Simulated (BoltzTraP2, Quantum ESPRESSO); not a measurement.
# Strain and the band edges of AlP

Aim: how do the band edges of AlP move and split under small strains?

Program: Quantum ESPRESSO 7.5. Level of theory: DFT LDA, scalar-relativistic, plane waves, GBRV ultrasoft pseudopotentials. Results are calculated unless marked as measured.

The database entry behind the starting cell differs from later determinations by our own check (0.1 to 0.3 % short, probably kX units), so it need not match the best structure at ambient conditions.

## Step 1: Set-up

The structure is cubic, space group F-43m (No. 216). Conventional cell: a = 5.451 Å, b = 5.451 Å, c = 5.451 Å, α = 90.00°, β = 90.00°, γ = 90.00°. Al has 4 P at 2.36 Å nearest. P has 4 Al at 2.36 Å nearest. Farther neighbours are not listed.

Structure file:

```cif
data_structure
_symmetry_space_group_name_H-M 'P 1'
_symmetry_Int_Tables_number 1
_cell_length_a 3.8544
_cell_length_b 3.8544
_cell_length_c 3.8544
_cell_angle_alpha 60.000
_cell_angle_beta 60.000
_cell_angle_gamma 60.000
_cell_volume 40.49
loop_
_atom_site_label
_atom_site_type_symbol
_atom_site_fract_x
_atom_site_fract_y
_atom_site_fract_z
_atom_site_occupancy
Al1 Al 0.00000 0.00000 0.00000 1
P2 P 0.25000 0.25000 0.25000 1
```

## Step 2: Ground state

The self-consistent density of the unstrained cell, on which its band runs build.

scf.in

```
&control
   calculation = 'scf'
   prefix = 'x'
   outdir = './tmp'
   pseudo_dir = './pseudo'
   tprnfor = .true.
   tstress = .true.
/
&system
   ibrav = 0
   nat = 2
   ntyp = 2
   ecutwfc = 40.0
   ecutrho = 240.0
   occupations = 'fixed'
   nbnd = 6
/
&electrons
   conv_thr = 1.0d-12
   mixing_beta = 0.7
   electron_maxstep = 100
/
ATOMIC_SPECIES
 Al     26.9815  Al.upf
 P      30.9738  P.upf
CELL_PARAMETERS angstrom
     0.000000000    2.725500000    2.725500000
     2.725500000    0.000000000    2.725500000
     2.725500000    2.725500000    0.000000000
ATOMIC_POSITIONS crystal
 Al     0.000000000   0.000000000   0.000000000
 P      0.250000000   0.250000000   0.250000000
K_POINTS automatic
 8 8 8 0 0 0
```

Launch:

```sh
$ OMP_NUM_THREADS=1 mpirun -n 4 pw.x -nk 4 -in scf.in > scf.out
```

What it wrote:

```text
Program PWSCF v.7.5

     This program is part of the open-source Quantum ESPRESSO suite
     for quantum simulation of materials; please cite
         "P. Giannozzi et al., J. Phys.:Condens. Matter 21 395502 (2009);
         "P. Giannozzi et al., J. Phys.:Condens. Matter 29 465901 (2017);
         "P. Giannozzi et al., J. Chem. Phys. 152 154105 (2020);
     in publications or presentations arising from this work. More details at

     Message from routine setup:
[...]
Total force =     0.000000     Total SCF correction =     0.000000

     Computing stress (Cartesian axis) and pressure

          total   stress  (Ry/bohr**3)                   (kbar)     P=       -9.02
[...]
0.00000000  -0.00006130   0.00000000            0.00       -9.02        0.00
   0.00000000   0.00000000  -0.00006130            0.00        0.00       -9.02

     Writing all to output data dir ./tmp/x.save/ :
     XML data file, charge density, pseudopotentials, collected wavefunctions

   JOB DONE.
[key lines of the parts left out:]
!    total energy              =     -22.29324856 Ry
convergence has been achieved in  10 iterations
```

Elapsed: 2.3 s, on 4 MPI ranks of Arm Neoverse V2, shared host; peak memory 0.08 GiB.

This step gave:

- free energy: -303.3151 eV
- energy per atom: -151.6575 eV
- volume per atom: 20.25 Å³
- pressure: -0.9020 GPa
- gap on the ground-state mesh: 1.434 eV

At this level the gap is 1.43 eV on the k-mesh of the self-consistent run, which can miss the band edges.

## Step 3: Effective masses

Central differences along 13 directions give the curvature at each extremum. Two step lengths are used, which the caption names.

bands.in

```
&control
  verbosity = 'high'
   calculation = 'bands'
   prefix = 'x'
   outdir = './tmp'
   pseudo_dir = './pseudo'
/
&system
  nbnd = 12
   ibrav = 0
   nat = 2
   ntyp = 2
   ecutwfc = 40.0
   ecutrho = 240.0
   occupations = 'fixed'
/
&electrons
  diago_full_acc = .true.
  diago_thr_init = 1.0d-9
   conv_thr = 1.0d-12
   mixing_beta = 0.7
   electron_maxstep = 100
/
ATOMIC_SPECIES
 Al     26.9815  Al.upf
 P      30.9738  P.upf
CELL_PARAMETERS angstrom
     0.000000000    2.725500000    2.725500000
     2.725500000    0.000000000    2.725500000
     2.725500000    2.725500000    0.000000000
ATOMIC_POSITIONS crystal
 Al     0.000000000   0.000000000   0.000000000
 P      0.250000000   0.250000000   0.250000000
K_POINTS crystal
 106
   0.000000000 -0.500000000 -0.500000000 1
   0.000000000 -0.482648928 -0.482648928 1
   0.017351072 -0.500000000 -0.482648928 1
   0.017351072 -0.482648928 -0.500000000 1
   0.012269061 -0.487730939 -0.475461879 1
  -0.012269061 -0.487730939 -0.500000000 1
   0.012269061 -0.475461879 -0.487730939 1
  -0.012269061 -0.500000000 -0.487730939 1
      [... 98 more points cut here ...]
```

Launch:

```sh
$ OMP_NUM_THREADS=1 mpirun -n 4 pw.x -nk 4 -in bands.in > bands.out
```

What it wrote:

```text
[banner, memory and clock lines left out]
Program PWSCF v.7.5

     Atomic positions and unit cell read from directory:
     ./tmp/x.save/

     Message from routine setup:
     using ibrav=0 with symmetry is DISCOURAGED, use correct ibrav instead

     G-vector sticks info

     bravais-lattice index     =            0
     lattice parameter (alat)  =       7.2838  a.u.
     unit-cell volume          =     273.2531 (a.u.)^3
     number of atoms/cell      =            2
     number of atomic types    =            2
     number of electrons       =         8.00
[...]
16.6461  16.9490  16.9490  17.6390

          k =-0.7071 0.0245-0.0000 (  1162 PWs)   bands (ev):

    -4.3006  -0.5146   2.7123   2.7150   6.3364   7.2202  15.6769  15.7446
    16.4303  16.8266  17.0868  17.7759

          k =-0.7071-0.0000 0.0245 (  1162 PWs)   bands (ev):

    -4.3006  -0.5146   2.7123   2.7150   6.3364   7.2202  15.6769  15.7446
    16.4303  16.8266  17.0868  17.7759

     [... levels at further points cut ...]
          k = 0.0106-0.0106-0.0106 (  1209 PWs)   bands (ev):

    -6.6890   4.8516   4.8745   4.8745   8.0068   9.3312   9.3346   9.3346
    13.6659  13.6659  14.7975  16.9623

     XML data file, pseudopotentials, collected wavefunctions
```

Wall time 7.8 s (4 MPI ranks); peak memory 0.08 GiB; 31 s of CPU time.

This step gave:

* gap: 1.434 eV
* least direct gap at the extrema: 3.111 eV

Principal masses from central differences at 0.008 and 0.03 1/Å; none where several bands meet, where no mass tensor could be fitted or where the gap at the point is too small for a parabola; 0.04 and 0.08 1/Å away from Γ, where the plane-wave count jumps with k. Band extrema:

```
      band  point  k1    k2    k3  valleys in the zone  degeneracy  E - E_VBM (eV)  direct gap there (eV)  m1 (m_e)  m2 (m_e)  m3 (m_e)  DOS mass of one valley (m_e)  conductivity mass (m_e)  non-parabolicity (1/eV)
conduction      X   0  -0.5  -0.5                    3           1           1.434                  3.584     0.246     0.246     0.783                         0.362                    0.319                        -
   valence      Γ   0     0     0                    1           3               0                  3.111         -         -         -                             -                        -                        -
```

The refined gap is 1.434 eV, within a few meV of the value on the ground-state mesh. The valence top is threefold here, which spin–orbit coupling would split.

## Step 4: Ground state of the strained cell: uniform, +1 %

Uniform scaling of the cell gives the volume potentials and the stiffness against it.

The cell differs from the one that the last finished run ended in (a 3.854 → 3.893 Å, b 3.854 → 3.893 Å, c 3.854 → 3.893 Å).

Changes to scf.in since step 2:

```diff
@@ -18,3 +18,3 @@
 &electrons
-   conv_thr = 1.0d-12
+   conv_thr = 1.0d-10
    mixing_beta = 0.7
@@ -26,5 +26,5 @@
 CELL_PARAMETERS angstrom
-     0.000000000    2.725500000    2.725500000
-     2.725500000    0.000000000    2.725500000
-     2.725500000    2.725500000    0.000000000
+     0.000000000    2.752755000    2.752755000
+     2.752755000    0.000000000    2.752755000
+     2.752755000    2.752755000    0.000000000
 ATOMIC_POSITIONS crystal
@@ -33,2 +33,2 @@
 K_POINTS automatic
- 8 8 8 0 0 0
+ 6 6 6 0 0 0
```

Launch:

```sh
$ OMP_NUM_THREADS=1 mpirun -n 4 pw.x -nk 4 -in scf.in > scf.out
```

What it wrote:

```text
[banner, memory and clock lines left out]
Program PWSCF v.7.5

     Message from routine setup:
     using ibrav=0 with symmetry is DISCOURAGED, use correct ibrav instead

     G-vector sticks info

     bravais-lattice index     =            0
     lattice parameter (alat)  =       7.3567  a.u.
     unit-cell volume          =     281.5330 (a.u.)^3
     number of atoms/cell      =            2
     number of atomic types    =            2
     number of electrons       =         8.00
[...]
atom    2 type  2   force =     0.00000000   -0.00000000   -0.00000000

     Total force =     0.000000     Total SCF correction =     0.000000

     Computing stress (Cartesian axis) and pressure

          total   stress  (Ry/bohr**3)                   (kbar)     P=      -32.92
[...]
-0.00000000  -0.00022378  -0.00000000           -0.00      -32.92       -0.00
  -0.00000000  -0.00000000  -0.00022378           -0.00       -0.00      -32.92

     XML data file, charge density, pseudopotentials, collected wavefunctions
[key lines of the parts left out:]
!    total energy              =     -22.29143956 Ry
convergence has been achieved in  11 iterations
```

Wall time 1.8 s (4 MPI ranks); peak memory 0.28 GiB.

The run ends at a pressure of -3.29 GPa.

## Step 5: Strained cell: uniform, +1 %

The levels at the band extrema in this cell.

bands.in

```
&control
  verbosity = 'high'
   calculation = 'bands'
   prefix = 'x'
   outdir = './tmp'
   pseudo_dir = './pseudo'
/
&system
  nbnd = 12
   ibrav = 0
   nat = 2
   ntyp = 2
   ecutwfc = 40.0
   ecutrho = 240.0
   occupations = 'fixed'
/
&electrons
  diago_full_acc = .true.
  diago_thr_init = 1.0d-9
   conv_thr = 1.0d-10
   mixing_beta = 0.7
   electron_maxstep = 100
/
ATOMIC_SPECIES
 Al     26.9815  Al.upf
 P      30.9738  P.upf
CELL_PARAMETERS angstrom
     0.000000000    2.752755000    2.752755000
     2.752755000    0.000000000    2.752755000
     2.752755000    2.752755000    0.000000000
ATOMIC_POSITIONS crystal
 Al     0.000000000   0.000000000   0.000000000
 P      0.250000000   0.250000000   0.250000000
K_POINTS crystal
 4
   0.000000000  0.500000000  0.500000000 1
   0.500000000  0.000000000  0.500000000 1
   0.500000000  0.500000000  0.000000000 1
   0.000000000  0.000000000  0.000000000 1
```

Launch:

```sh
$ OMP_NUM_THREADS=1 mpirun -n 4 pw.x -nk 4 -in bands.in > bands.out
```

What it wrote:

```text
[banner, memory and clock lines left out]
Program PWSCF v.7.5

     Atomic positions and unit cell read from directory:
     ./tmp/x.save/

     Message from routine setup:
     using ibrav=0 with symmetry is DISCOURAGED, use correct ibrav instead

     G-vector sticks info

     bravais-lattice index     =            0
     lattice parameter (alat)  =       7.3567  a.u.
     unit-cell volume          =     281.5330 (a.u.)^3
     number of atoms/cell      =            2
     number of atomic types    =            2
     number of electrons       =         8.00
[...]
-4.5117  -0.6977   2.5098   2.5098   6.0841   6.9204  15.2260  15.2260
    16.0837  16.4621  16.4621  17.3150

          k = 0.0000 0.7071 0.0000 (  1186 PWs)   bands (ev):

    -4.5117  -0.6977   2.5098   2.5098   6.0841   6.9204  15.2260  15.2260
    16.0837  16.4621  16.4621  17.3150

          k = 0.0000 0.0000 0.7071 (  1186 PWs)   bands (ev):

    -4.5117  -0.6977   2.5098   2.5098   6.0841   6.9204  15.2260  15.2260
    16.0837  16.4621  16.4621  17.3150

          k = 0.0000 0.0000 0.0000 (  1243 PWs)   bands (ev):

    -6.7995   4.5990   4.5990   4.5990   7.4572   9.0083   9.0083   9.0083
    13.3622  13.3622  14.2965  16.5674

     XML data file, pseudopotentials, collected wavefunctions
```

The job ended after 1.1 s (4 MPI ranks; peak memory 0.28 GiB).

From the highest filled level of the list; bands 1 to 4 are filled. Levels at the listed points:

```
 k1   k2   k3  band 2 (eV)  band 3 (eV)  band 4 (eV)  band 5 (eV)  band 6 (eV)  band 7 (eV)
  0  0.5  0.5       -5.297       -2.089       -2.089        1.485        2.321        10.63
0.5    0  0.5       -5.297       -2.089       -2.089        1.485        2.321        10.63
0.5  0.5    0       -5.297       -2.089       -2.089        1.485        2.321        10.63
  0    0    0            0            0            0        2.858        4.409        4.409
```

## Step 6: Ground state of the strained cell: uniform, -1 %

The same strain reversed: the difference of the two runs gives the linear term.

The cell differs from the one that the last finished run ended in (a 3.893 → 3.816 Å, b 3.893 → 3.816 Å, c 3.893 → 3.816 Å).

Changes to scf.in since step 4:

```diff
@@ -26,5 +26,5 @@
 CELL_PARAMETERS angstrom
-     0.000000000    2.752755000    2.752755000
-     2.752755000    0.000000000    2.752755000
-     2.752755000    2.752755000    0.000000000
+     0.000000000    2.698245000    2.698245000
+     2.698245000    0.000000000    2.698245000
+     2.698245000    2.698245000    0.000000000
 ATOMIC_POSITIONS crystal
```

Launch:

```sh
$ OMP_NUM_THREADS=1 mpirun -n 4 pw.x -nk 4 -in scf.in > scf.out
```

What it wrote:

```text
[banner, memory and clock lines left out]
Program PWSCF v.7.5

     Message from routine setup:
     using ibrav=0 with symmetry is DISCOURAGED, use correct ibrav instead

     G-vector sticks info

     bravais-lattice index     =            0
     lattice parameter (alat)  =       7.2110  a.u.
     unit-cell volume          =     265.1372 (a.u.)^3
     number of atoms/cell      =            2
     number of atomic types    =            2
     number of electrons       =         8.00
[...]
atom    2 type  2   force =    -0.00000000   -0.00000000    0.00000000

     Total force =     0.000000     Total SCF correction =     0.000000

     Computing stress (Cartesian axis) and pressure

          total   stress  (Ry/bohr**3)                   (kbar)     P=       19.12
[...]
0.00000000   0.00012997   0.00000000            0.00       19.12        0.00
   0.00000000   0.00000000   0.00012997            0.00        0.00       19.12

     XML data file, charge density, pseudopotentials, collected wavefunctions
[key lines of the parts left out:]
!    total energy              =     -22.29233740 Ry
convergence has been achieved in   8 iterations
```

Elapsed: 1.6 s, on 4 MPI ranks; peak memory 0.28 GiB.

The run ends at a pressure of 1.91 GPa.

## Step 7: Strained cell: uniform, -1 %

Changes to bands.in since step 5:

```diff
@@ -27,5 +27,5 @@
 CELL_PARAMETERS angstrom
-     0.000000000    2.752755000    2.752755000
-     2.752755000    0.000000000    2.752755000
-     2.752755000    2.752755000    0.000000000
+     0.000000000    2.698245000    2.698245000
+     2.698245000    0.000000000    2.698245000
+     2.698245000    2.698245000    0.000000000
 ATOMIC_POSITIONS crystal
```

Launch:

```sh
$ OMP_NUM_THREADS=1 mpirun -n 4 pw.x -nk 4 -in bands.in > bands.out
```

What it wrote:

```text
[banner, memory and clock lines left out]
Program PWSCF v.7.5

     Atomic positions and unit cell read from directory:
     ./tmp/x.save/

     Message from routine setup:
     using ibrav=0 with symmetry is DISCOURAGED, use correct ibrav instead

     G-vector sticks info

     bravais-lattice index     =            0
     lattice parameter (alat)  =       7.2110  a.u.
     unit-cell volume          =     265.1372 (a.u.)^3
     number of atoms/cell      =            2
     number of atomic types    =            2
     number of electrons       =         8.00
[...]
-4.0717  -0.3272   2.9599   2.9599   6.5469   7.4796  16.3114  16.3114
    17.2673  17.2673  17.3253  18.1067

          k = 0.0000 0.7071 0.0000 (  1138 PWs)   bands (ev):

    -4.0717  -0.3272   2.9599   2.9599   6.5469   7.4796  16.3114  16.3114
    17.2673  17.2673  17.3253  18.1067

          k = 0.0000 0.0000 0.7071 (  1138 PWs)   bands (ev):

    -4.0717  -0.3272   2.9599   2.9599   6.5469   7.4796  16.3114  16.3114
    17.2673  17.2673  17.3253  18.1067

          k = 0.0000 0.0000 0.0000 (  1139 PWs)   bands (ev):

    -6.5719   5.1759   5.1759   5.1759   8.5427   9.6646   9.6646   9.6646
    14.0067  14.0067  15.2915  17.3997

     XML data file, pseudopotentials, collected wavefunctions
```

Elapsed: 1.1 s, on 4 MPI ranks; peak memory 0.28 GiB.

From the highest filled level of the list; bands 1 to 4 are filled. Levels at the listed points:

```
 k1   k2   k3  band 2 (eV)  band 3 (eV)  band 4 (eV)  band 5 (eV)  band 6 (eV)  band 7 (eV)
  0  0.5  0.5       -5.503       -2.216       -2.216        1.371        2.304        11.14
0.5    0  0.5       -5.503       -2.216       -2.216        1.371        2.304        11.14
0.5  0.5    0       -5.503       -2.216       -2.216        1.371        2.304        11.14
  0    0    0            0            0            0        3.367        4.489        4.489
```

## Step 8: Ground state of the strained cell: along z, +1 %

A stretch along z lowers the symmetry: it can split degenerate edges and shift valleys on the z axis against those on x and y.

The cell differs from the one that the last finished run ended in (a 3.816 → 3.874 Å, b 3.816 → 3.874 Å, c 3.816 → 3.854 Å, γ 60.0 → 59.7°).

Changes to scf.in since step 6:

```diff
@@ -26,5 +26,5 @@
 CELL_PARAMETERS angstrom
-     0.000000000    2.698245000    2.698245000
-     2.698245000    0.000000000    2.698245000
-     2.698245000    2.698245000    0.000000000
+     0.000000000    2.725500000    2.752755000
+     2.725500000    0.000000000    2.752755000
+     2.725500000    2.725500000    0.000000000
 ATOMIC_POSITIONS crystal
```

Launch:

```sh
$ OMP_NUM_THREADS=1 mpirun -n 4 pw.x -nk 4 -in scf.in > scf.out
```

What it wrote:

```text
[banner, memory and clock lines left out]
Program PWSCF v.7.5

     Message from routine setup:
     using ibrav=0 with symmetry is DISCOURAGED, use correct ibrav instead

     G-vector sticks info

     bravais-lattice index     =            0
     lattice parameter (alat)  =       7.3203  a.u.
     unit-cell volume          =     275.9857 (a.u.)^3
     number of atoms/cell      =            2
     number of atomic types    =            2
     number of electrons       =         8.00
[...]
atom    2 type  2   force =     0.00000000    0.00000000    0.00000000

     Total force =     0.000000     Total SCF correction =     0.000000

     Computing stress (Cartesian axis) and pressure

          total   stress  (Ry/bohr**3)                   (kbar)     P=      -17.13
[...]
-0.00000000  -0.00010139   0.00000000           -0.00      -14.91        0.00
  -0.00000000   0.00000000  -0.00014652           -0.00        0.00      -21.55

     XML data file, charge density, pseudopotentials, collected wavefunctions
[key lines of the parts left out:]
!    total energy              =     -22.29233861 Ry
convergence has been achieved in  10 iterations
```

The job ended after 2.3 s (4 MPI ranks; peak memory 0.28 GiB).

The run ends at a pressure of -1.71 GPa.

## Step 9: Strained cell: along z, +1 %

Changes to bands.in since step 7:

```diff
@@ -27,5 +27,5 @@
 CELL_PARAMETERS angstrom
-     0.000000000    2.698245000    2.698245000
-     2.698245000    0.000000000    2.698245000
-     2.698245000    2.698245000    0.000000000
+     0.000000000    2.725500000    2.752755000
+     2.725500000    0.000000000    2.752755000
+     2.725500000    2.725500000    0.000000000
 ATOMIC_POSITIONS crystal
```

Launch:

```sh
$ OMP_NUM_THREADS=1 mpirun -n 4 pw.x -nk 4 -in bands.in > bands.out
```

What it wrote:

```text
[banner, memory and clock lines left out]
Program PWSCF v.7.5

     Atomic positions and unit cell read from directory:
     ./tmp/x.save/

     Message from routine setup:
     using ibrav=0 with symmetry is DISCOURAGED, use correct ibrav instead

     G-vector sticks info

     bravais-lattice index     =            0
     lattice parameter (alat)  =       7.3203  a.u.
     unit-cell volume          =     275.9857 (a.u.)^3
     number of atoms/cell      =            2
     number of atomic types    =            2
     number of electrons       =         8.00
[...]
-4.3556  -0.5539   2.6331   2.6338   6.2184   7.0740  15.4865  15.6460
    16.5145  16.6840  16.8017  17.5488

          k = 0.0000 0.7107 0.0000 (  1166 PWs)   bands (ev):

    -4.3556  -0.5539   2.6331   2.6338   6.2184   7.0740  15.4865  15.6460
    16.5145  16.6840  16.8017  17.5488

          k = 0.0000 0.0000 0.7036 (  1162 PWs)   bands (ev):

    -4.3927  -0.6223   2.7027   2.7027   6.2709   7.1643  15.5961  15.5961
    16.4219  16.7024  16.7024  17.6034

          k = 0.0000 0.0000 0.0000 (  1227 PWs)   bands (ev):

    -6.7250   4.7549   4.8030   4.8030   7.8114   9.2190   9.2190   9.2317
    13.4820  13.6627  14.6208  16.6581

     XML data file, pseudopotentials, collected wavefunctions
```

The job ended after 1.1 s (4 MPI ranks; peak memory 0.28 GiB; 4 s of CPU time).

From the highest filled level of the list; bands 1 to 4 are filled. Levels at the listed points:

```
 k1   k2   k3  band 2 (eV)  band 3 (eV)  band 4 (eV)  band 5 (eV)  band 6 (eV)  band 7 (eV)
  0  0.5  0.5       -5.357        -2.17       -2.169        1.415        2.271        10.68
0.5    0  0.5       -5.357        -2.17       -2.169        1.415        2.271        10.68
0.5  0.5    0       -5.425         -2.1         -2.1        1.468        2.361        10.79
  0    0    0      -0.0482            0            0        3.008        4.416        4.416
```

(Part 1 of 2 ends here.)

[Launcher and loader lines and one remark on files are left out of these logs.]

[Logs are printed without paths, hosts, clocks, repeated set-up lines and the standing remarks that a program may print on its own settings, such as how far it seeks lower states.]

[Hosts, paths, dates, database ids (printed as entryN), source tags and the programs' standing remarks are cut or masked in the printed files.]
